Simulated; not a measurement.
**Formation energy and levels of the substitutional impurity La_In in In2O3 (R-3c)**

Aim: at which Fermi levels does La_In in In2O3 (R-3c) change its charge? The model is a cell of 80 host atoms with 1 In taken out and 1 La put in.

Calculated with an electronic-structure code; place-levels on r2SCAN runs: charge-transition levels and formation energies with image-charge correction and potential alignment at the atomic sites; PAW set soft_1.

**What experiment says.**

“Fabrication and performance enhancement of an In2O3/BiVO4 heterojunction for N-butanol gas sensing applications” (2024, pmc:11650617) reports for In2O3, rhombohedral (corundum-type), from the matched diffraction card and hexagonal indexing, by UV-visible absorption, Tauc-type extrapolation (hydrothermally grown microspheres, annealed at 400 C): band gap (optical gap from linear extrapolation of the absorption edge) 3.08 eV [Tauc-type extrapolation of powder absorption edge; transition type (direct or indirect) …].

## Step 1: The structure

The cell holds 80 atoms: 31 In, 1 La and 48 O. Cell: a = 11.607 Å, b = 11.607 Å, c = 11.607 Å, α = 56.7°, β = 56.7°, γ = 56.7°. It derives from In2O3 (space group R-3c). Nearest the centre at fractional (0.429, 0.429, 0.429): La2 at 0.00 Å, O50 at 2.13 Å, O28 at 2.13 Å, O19 at 2.13 Å, O27 at 2.26 Å, O16 at 2.26 Å, O45 at 2.26 Å, In1 at 3.12 Å.

Known beforehand: the electronic dielectric constant, (5.22, 5.22, 4.98), and the static one, (12.14, 12.14, 15.15), computed on the host (DFPT, PBEsol, on the r2SCAN cell), and a cell off the functional's own equilibrium shifts the ionic part.

The cell's shortest repeat is 11.0 Å.

## Step 2: The runs of each charge state

A transition level is the Fermi level at which two charge states cost the same, so each charge needs its own total energy, at its own relaxed structure.

Each atom starts 0.05 Å or so off its site in a random direction: a symmetric start keeps its symmetry, and would miss off-centre moves and Jahn–Teller distortions. Forces are taken at one point at (¼, ¼, ¼). The cell holds 1 electron more than the neutral one, with a uniform background that keeps it neutral on the whole. The electron count is odd, so at least one spin is unpaired; this run locks the moment at 1 μB.

The sampling was tested on the host first: at the k-points planned (1x1x1 shifted 0.25 0.25 0.25) its energy lies 0.006 eV an atom from the dense-mesh value, under the bound of 0.02 eV set for this test; that bounds the host's error, not the defect's.

One of the inputs; charge, spin and start change from state to state.

qm1_M1.relax/input.yaml

```yaml
crystal:
  lattice:
    - [5.50869548, 3.18044685, 9.70899349]
    - [-5.50869548, 3.18044685, 9.70899349]
    - [0.0, -6.36089361, 9.70899352]
  atoms:
    - { symbol: In, position: [0.32146711, 0.32146711, 0.32146711] }
    - { symbol: La, position: [0.42853289, 0.42853289, 0.42853289] }
[... 8 atom lines left out ...]
    - { symbol: In, position: [0.32146711, 0.32146711, 0.82146711] }
[... 4 atom lines left out ...]
    - { symbol: O, position: [0.375, 0.22670556, 0.52329444] }
[... 1 atom line left out ...]
    - { symbol: O, position: [0.47670556, 0.125, 0.77329444] }
    - { symbol: O, position: [0.27329444, 0.47670556, 0.625] }
[... 1 atom line left out ...]
    - { symbol: In, position: [0.32146711, 0.82146711, 0.32146711] }
[... 5 atom lines left out ...]
    - { symbol: O, position: [0.22670556, 0.52329444, 0.375] }
    - { symbol: O, position: [0.47670556, 0.625, 0.27329444] }
[... 1 atom line left out ...]
    - { symbol: O, position: [0.125, 0.77329444, 0.47670556] }
[... 3 atom lines left out ...]
    - { symbol: In, position: [0.07146711, 0.57146711, 0.57146711] }
[... 1 atom line left out ...]
    - { symbol: O, position: [0.375, 0.72670556, 0.52329444] }
[... 4 atom lines left out ...]
    - { symbol: In, position: [0.82146711, 0.32146711, 0.32146711] }
[... 3 atom lines left out ...]
    - { symbol: O, position: [0.52329444, 0.375, 0.22670556] }
[... 3 atom lines left out ...]
    - { symbol: O, position: [0.77329444, 0.47670556, 0.125] }
    - { symbol: O, position: [0.625, 0.27329444, 0.47670556] }
[... 3 atom lines left out ...]
    - { symbol: In, position: [0.57146711, 0.07146711, 0.57146711] }
    - { symbol: O, position: [0.52329444, 0.375, 0.72670556] }
[... 8 atom lines left out ...]
    - { symbol: In, position: [0.57146711, 0.57146711, 0.07146711] }
[... 2 atom lines left out ...]
    - { symbol: O, position: [0.72670556, 0.52329444, 0.375] }
[... 12 atom lines left out ...]
    - { symbol: O, position: [0.625, 0.77329444, 0.97670556] }
  host:
    repeats: [2, 2, 2]
    atoms:
      - { symbol: In, position: [0.64293421, 0.64293421, 0.64293421] }
      - { symbol: In, position: [0.85706579, 0.85706579, 0.85706579] }
      # ... 8 more atoms of the perfect host
total_charge: -1
basis:
  ecutwfc: 500
  xc_grid: 2
hamiltonian:
  xc: r2scan
  pseudopotentials: { kind: paw, paw: { folder: soft_1 } }
kpoints:
  mp_grid: { grid: [1, 1, 1], shift: [0.25, 0.25, 0.25] }
magnetization:
  spin_polarized: true
  initial_magnetization: 1
  spin_locking: { lock_magnetization: hard }
scf:
  occupations: { method: fixed }
  max_iter: 80
output:
  forces: true
  charged_corrections:
    epsilon: [5.22, 5.22, 4.98]
    static_epsilon: [12.14, 12.14, 15.15]
    defect_position: [0.428533, 0.428533, 0.428533]
relax:
  f_tol: 0.02
  max_steps: 80
  random_displacement: { amplitude: 0.05, seed: 3750 }
checkpoint:
  write: "../qm1_M1.relax.run"
  compress: false
  write_wavefunctions: true
  write_every: 100000
```

On the command line:

```bash
> dft run input.yaml --threads 8 --pin off --max-ram 15073MiB --backend cpu --events-out ev --progress --plain --runs-dir out
```

The relaxed structure is kept and the sampling changed to a 2×2×2 shifted mesh.

The run of this state that the levels use, under r2SCAN:

qm1_M1.point/input.yaml

```yaml
crystal:
  checkpoint: "../qm1_M1.relax.run"
  host: checkpoint
total_charge: -1
basis:
  ecutwfc: 500
  xc_grid: 2
hamiltonian:
  xc: r2scan
  pseudopotentials: { kind: paw, paw: { folder: soft_1 } }
kpoints:
  mp_grid: { grid: [2, 2, 2], shift: [0.5, 0.5, 0.5] }
magnetization:
  spin_polarized: true
  initial_magnetization: 1
  spin_locking: { lock_magnetization: hard }
scf:
  occupations: { method: fermi_dirac, width: 0.01 }
  max_iter: 80
output:
  forces: true
  eigenvalues: true
  charged_corrections:
    epsilon: [5.22, 5.22, 4.98]
    static_epsilon: [12.14, 12.14, 15.15]
    defect_position: [0.428533, 0.428533, 0.428533]
  eigenstates: { localisation: true }
  populations: true
  efg: {}
  band_densities: [{ bands: [v1, v1] }, { bands: [c1, c1] }]
  write_density: true
  write_potential: true
  volumetric_format: npy
  elf: true
checkpoint:
  read: "../qm1_M1.relax.run"
  write: "../qm1_M1.point.run"
  compress: false
  write_wavefunctions: false
  write_every: 100000
```

Relaxations under r2SCAN at one point at (¼, ¼, ¼); times on 8 threads of Arm Neoverse V1, shared host:

```tsv
charge	moment (μB)	occupations	outcome	steps	largest displacement against the far atoms (Å)	time
−1	1	fixed	converged	6	0.27	5.7 min
0	0	fixed	converged	6	0.27	2.6 min
+1	1	fixed	converged	8	0.31	10 min
```

Single points under r2SCAN at a 2×2×2 shifted mesh; times on 8 threads of Arm Neoverse V1, shared host:

```tsv
charge	moment (μB)	occupations	outcome	time
−1	1	fermi-dirac	converged	5.5 min
0	0	fermi-dirac	converged	2.6 min
+1	1	fermi-dirac	converged	9 min
```

Distances (Å) from La2 to the nearest atoms after relaxation with r2SCAN:

```tsv
charge	moment (μB)	1.	2.	3.	4.	5.	6.
−1	1	O 2.28	O 2.28	O 2.28	O 2.51	O 2.51	O 2.51
0	0	O 2.28	O 2.28	O 2.28	O 2.51	O 2.51	O 2.51
+1	1	O 2.28	O 2.28	O 2.28	O 2.49	O 2.49	O 2.51
```

## Step 3: Placing the levels, r2SCAN

A charged cell interacts with its images and the background, and its potential has another zero than the host's. place-levels removes the first by a point-charge model, screened by the static dielectric constant since the ions have relaxed around the charge, and the second by comparing potentials at atoms far from the defect.

The host is a run of the defect-free crystal in the same cutoffs, grids and k-points, so that basis and sampling errors cancel in part in the differences. The host is run in a cell of 10 atoms on a matching mesh. Its band edges are searched through the zone by a band path, so the gap is smaller than, or equal to, that on the mesh. Chemical potentials are energies per atom of In (body-centred tetragonal) and La (dhcp), run with the same functional and cutoff.

levels.point.yaml

```yaml
host:
  run: host.point.run
states: [qm1_M1.point.run, q0.point.run, qp1_M1.point.run]
geometry_from:
  qm1_M1.point.run: qm1_M1.relax.run
  q0.point.run: q0.relax.run
  qp1_M1.point.run: qp1_M1.relax.run
  host.point.run: host.relax.run
chemical_potentials:
  In:
    energy: -5611.882005
    dataset: <sha256 of the dataset>
  La:
    energy: -6264.872275
    dataset: "<sha256 of the dataset>"
epsilon: [5.22, 5.22, 4.98]
static_epsilon: [12.14, 12.14, 15.15]
vertical:
  - { from: qm1_M1.point.run, to: qm1_M1.point_neutral.run }
  - { from: qp1_M1.point.run, to: qp1_M1.point_neutral.run }
```

On the command line:

```bash
> dft place-levels levels.point.yaml -- --threads 8 --pin off --max-ram 15073MiB
```

Numbers of over 12 decimals in the logs are rounded to 6 here.

Output:

```text
[... repeated set-up lines and file paths are left out, and long positions are rounded to six places ...]
(+1/0) 0.006 eV beneath the valence edge, in the valence band
(0/-1) 1.815 eV above the valence edge (+3.204 eV without the band-filling correction), in the conduction band
formation energy of charge +1: -3.837 eV with the Fermi level at the valence edge
formation energy of charge 0: -3.843 eV with the Fermi level at the valence edge
formation energy of charge -1: -2.027 eV with the Fermi level at the valence edge
vertical -1 to 0: no energy, since no alignment is typed
  the change from vertical[0].from (qm1_M1.point.run) to vertical[0].to (qm1_M1.point_neutral.run): by its potential at epsilon [5.22, 5.22, 4.98] it stands at 0.933 0.934 0.934, with an rms radius of about 6.6 Å (3.8 3.8 3.8 Å across the planes of the cell's [...]
vertical +1 to 0: no energy, since no alignment is typed
  the change from vertical[1].from (qp1_M1.point.run) to vertical[1].to (qp1_M1.point_neutral.run): by its potential at epsilon [5.22, 5.22, 4.98] it stands at 0.454 0.523 0.642, with an rms radius of about 4.3 Å (2.8 2.1 2.5 Å across the planes of the cell's [...]
  edges by r2scan, gap 1.801 eV; the host is sampled to repeats of 22.03 Å
  the defect's cells are sampled to repeats of 22.03 Å, like sampling
  charge +1: -207558.8201 eV with its correction of +0.248 eV, at epsilon [12.14, 12.14, 15.15], aligned at sites: +0.0898 eV, mean over 29 atomic sites at or beyond 5.51 Å from the host's site at [0.4285, 0.4285, 0.4285] by the defect at [0.4285, 0.4285, [...]
  states[2] (qp1_M1.point.run): levels filled in part (TS 0.004 eV): its energy is of no whole electron's
  charge 0: +0.000 eV for its dipole among its images, +0.000 omitted
  charge -1: -207538.6637 eV with its correction of -0.035 eV, at epsilon [12.14, 12.14, 15.15], aligned at sites: +0.1930 eV, mean over 29 atomic sites at or beyond 5.51 Å from the host's site at [0.4285, 0.4285, 0.4285] by the defect at [0.4285, 0.4285, [...]
  of states[2] (qp1_M1.point.run): it parts from the run at its places by a charge that spreads by about 2.8 Å along one vector (1.6 Å or more is wide), by its potential at epsilon [5.22, 5.22, 4.98], taken for that of held ions (one typed too small widens [...]
  of states[1] (q0.point.run): its alignment with the host at atomic sites is doubtful: the mean over the far sites moves by -0.0568 eV from their farther parts to their nearer, more than 0.05 eV. [...]
  of states[0] (qm1_M1.point.run): it parts from the run at its places by a charge that spreads by about 3.8 Å along one vector (1.6 Å or more is wide), by its potential at epsilon [5.22, 5.22, 4.98], taken for that of held ions (one typed too small widens [...]
  of vertical[0].from (qm1_M1.point.run): its moments are held at its close (magnetization.spin_locking), by a field of 0.471 eV a Bohr magneton, and its energy and levels are of the state that this holds: a run that lets them go can end lower; [...]
  vertical[1].from (qp1_M1.point.run): levels filled in part (TS 0.004 eV): its energy is of no whole electron's
  of vertical[1].from (qp1_M1.point.run): its displacements don't fall off away from the defect: farther atoms stand 0.016 Å off the host's places. [...]
  of vertical[1].to (qp1_M1.point_neutral.run): its displacements don't fall off away from the defect: farther atoms stand 0.016 Å off the host's places. [...]
```

Elapsed: 0.44 s, on 8 threads of Arm Neoverse V1, shared host.

Levels between the charges placed, in eV above the valence top:

```tsv
	gap (eV)	(+1/0)	(0/−1)
r2SCAN	1.80	-0.01	1.82
```

Corrections by state:

```tsv
charge	moment (μB)	image terms and alignment (eV)	band filling (eV)	ε used	over the lowest of its charge, as the program ranks them, band filling apart (eV)
+1	1.0	0.248	-	principal values (12.14, 12.14, 15.15)	0.000
0	0.0	0.000	-	-	0.000
−1	1.0	-0.035	-1.389	principal values (12.14, 12.14, 15.15)	0.000
```

The charged structures listed were also run neutral, and place-levels reads from each pair, by the potential or the spins, how wide the charge is by which they differ; that can be the carrier of either run.

```tsv
charge	rms radius (Å)	spread where it is widest against the cell (Å)	wide from (Å)	reading
+1	4.3	2.84	1.57	wide
−1	6.6	3.81	1.57	wide
```

The neutral runs of these pairs need not share the spin of the lowest neutral state, and very wide values only mean spread over the cell.

From the program's caveats on the states, each cut to its opening words:

- charge +1 (1 μB): it parts from the run at its places by a charge that spreads by about 2.8 Å along one vector (1.6 Å or more is wide), by its potential at epsilon [5.22, 5.22, [...]
- charge +1 (1 μB): its displacements don't fall off away from the defect: farther atoms stand 0.016 Å off the host's places
- charge +1 (1 μB), −1 (1 μB): flagged: stability check not made
- charge 0: its alignment with the host at atomic sites is doubtful: the mean over the far sites moves by -0.0568 eV from their farther parts to their nearer, more than [...]
- charge −1 (1 μB): it parts from the run at its places by a charge that spreads by about 3.8 Å along one vector (1.6 Å or more is wide), by its potential at epsilon [5.22, 5.22, [...]
- charge −1 (1 μB): a band-filling correction moves a carrier to the host's band edge, which changes its energy by -1.389 eV
- charge −1 (1 μB): its alignment with the host at atomic sites is doubtful: the mean over the far sites moves by -0.0731 eV from their farther parts to their nearer, more than [...]
- charge −1 (1 μB): its moments are held at its close (magnetization.spin_locking), by a field of 0.471 eV a Bohr magneton, and its energy and levels are of the state that this [...]

The host's formation energy from the elements is -1.822 eV per atom; it sets how far the chemical potentials can move.

Formation energies (eV), In-rich (Δμ(In) = 0.00 eV, Δμ(O) = -3.04 eV, Δμ(La) = 0.00 eV):

```tsv
charge	Fermi level at the valence top	at the conduction bottom
+1	-3.84	-2.04
0	-3.84	-3.84
−1	-2.03	-3.83
```

Formation energies (eV), O-rich (Δμ(O) = 0.00 eV, Δμ(In) = -4.56 eV, Δμ(La) = 0.00 eV):

```tsv
charge	Fermi level at the valence top	at the conduction bottom
+1	-8.39	-6.59
0	-8.40	-8.40
−1	-6.58	-8.38
```

## Step 4: The same at the relaxations' own k-points

The relaxations' own energies give the levels at their sampling, for comparison.

levels.relax_mesh.yaml

```yaml
host:
  run: host.relax.run
states: [qm1_M1.relax.run, q0.relax.run, qp1_M1.relax.run]
chemical_potentials:
  In:
    energy: -5611.882005
    dataset: <sha256 of the dataset>
  La:
    energy: -6264.872275
    dataset: "<sha256 of the dataset>"
```

On the command line:

```bash
> dft place-levels levels.relax_mesh.yaml -- --threads 8 --pin off --max-ram 15073MiB
```

Output:

```text
(+1/0) 0.016 eV above the valence edge, 1.780 eV under the conduction edge
[...]
formation energy of charge +1: -3.900 eV with the Fermi level at the valence edge
formation energy of charge 0: -3.884 eV with the Fermi level at the valence edge
formation energy of charge -1: -2.071 eV with the Fermi level at the valence edge
  edges by r2scan, gap 1.795 eV; the host is sampled to repeats of 11.02 Å
[... the lines on each state left out ...]
```

Elapsed: 0.15 s, on 8 threads.

Levels between neighbouring charges, in eV above the valence top:

```tsv
	gap (eV)	(+1/0)	(0/−1)
one point at (¼, ¼, ¼)	1.80	0.02	1.81
a 2×2×2 shifted mesh	1.80	-0.01	1.82
```

Going from one point at (¼, ¼, ¼) to a 2×2×2 shifted mesh moves the levels that carry no band-filling term by up to 0.02 eV and formation energies against the elements by up to 0.06 eV; band-filling terms, which differ between samplings, are in these energies.

## Step 5: Outcome

| Item | Value |
| --- | --- |
| gap of the host | 1.80 eV (r2SCAN) |
| level (plus 1/0) | 0.01 eV below the valence top |
| level (0/minus 1) | 1.82 eV above the valence top, past the conduction bottom (3.20 eV above the valence top without the band-filling term) |
| lowest of the charges placed, just above the valence top (0.02 eV) | 0 |
| lowest of the charges placed, just below the conduction bottom (0.02 eV) | 0 |
| lowest formation energy at mid-gap of the charges run, In-rich | -3.84 eV |
| lowest formation energy at mid-gap of the charges run, O-rich | -8.40 eV |

Of the charges placed (−1, 0 and +1), 0 is the lowest from 0.02 eV above the valence top to 0.02 eV below the conduction bottom, a gap of 1.80 eV. (+1/0) lies 0.01 eV from a band edge, less than the doubt on such levels. States placed: +1 at 1 μB; 0 at 0 μB; −1 at 1 μB. Other spin states or structures, where not listed, weren't placed. The program finds carriers beyond a band edge of the host and adds a band-filling term at charge −1 (-1.39 eV); steps to such a charge show no bound level, and a defect level inside a band would be read the same way. La is taken at its element; compounds, which aren't counted here, bound the chemical potentials and would shift these formation energies. The lowest formation energy (In-rich and O-rich) is negative across the gap, so the defect would form by itself: these chemical potentials lie beyond what competing compounds allow, or the host is unstable against it. Going from one point at (¼, ¼, ¼) to a 2×2×2 shifted mesh moves the levels that carry no band-filling term by up to 0.02 eV and formation energies against the elements by up to 0.06 eV; band-filling terms, which differ between samplings, are in these energies. The program doubts the alignment of potentials for at least one state, a sign that the cell is small. Limits: r2SCAN makes the gap too small and tends to spread out bound carriers; where a gas molecule sets a chemical potential or the host's formation energy, its binding is uncorrected; spin–orbit coupling, which can matter with heavy atoms, is left out.

Computed beside measured:

| quantity | measured | r2SCAN |
| --- | --- | --- |
| band gap (least gap of the host; the measured gap is an optical one, which needn't be the least gap) (eV) | 3.08 | 1.80 (-1.28 eV) |

Measured values from pmc:11650617 (2024).

**Verdict.** The band gap is off by -1.28 eV. Local and semilocal functionals usually give gaps below the measured ones. An optical gap can lie under the band gap by the exciton's binding. Spin-orbit coupling, left out here, can change the gap with such heavy elements. Zero-point and thermal motion shift the measured gap.

[Logs are printed without paths, hosts, clocks, repeated set-up lines and the standing remarks that a program may print on its own settings, such as how far it seeks lower states.]

[Hosts, paths, dates, database ids (printed as entryN), source tags and the programs' standing remarks are cut or masked in the printed files.]

[Where a table of states has a column of steps, it counts the stored structures, which are thinned; the runs took as many ionic steps or more.]

[A defect's name tells the site on which it was built; relaxed atoms can leave that site.]

[For some hosts the program warned that the k-mesh of the response run may be too coarse for force constants and the static dielectric constant; such warnings are not shown here.]
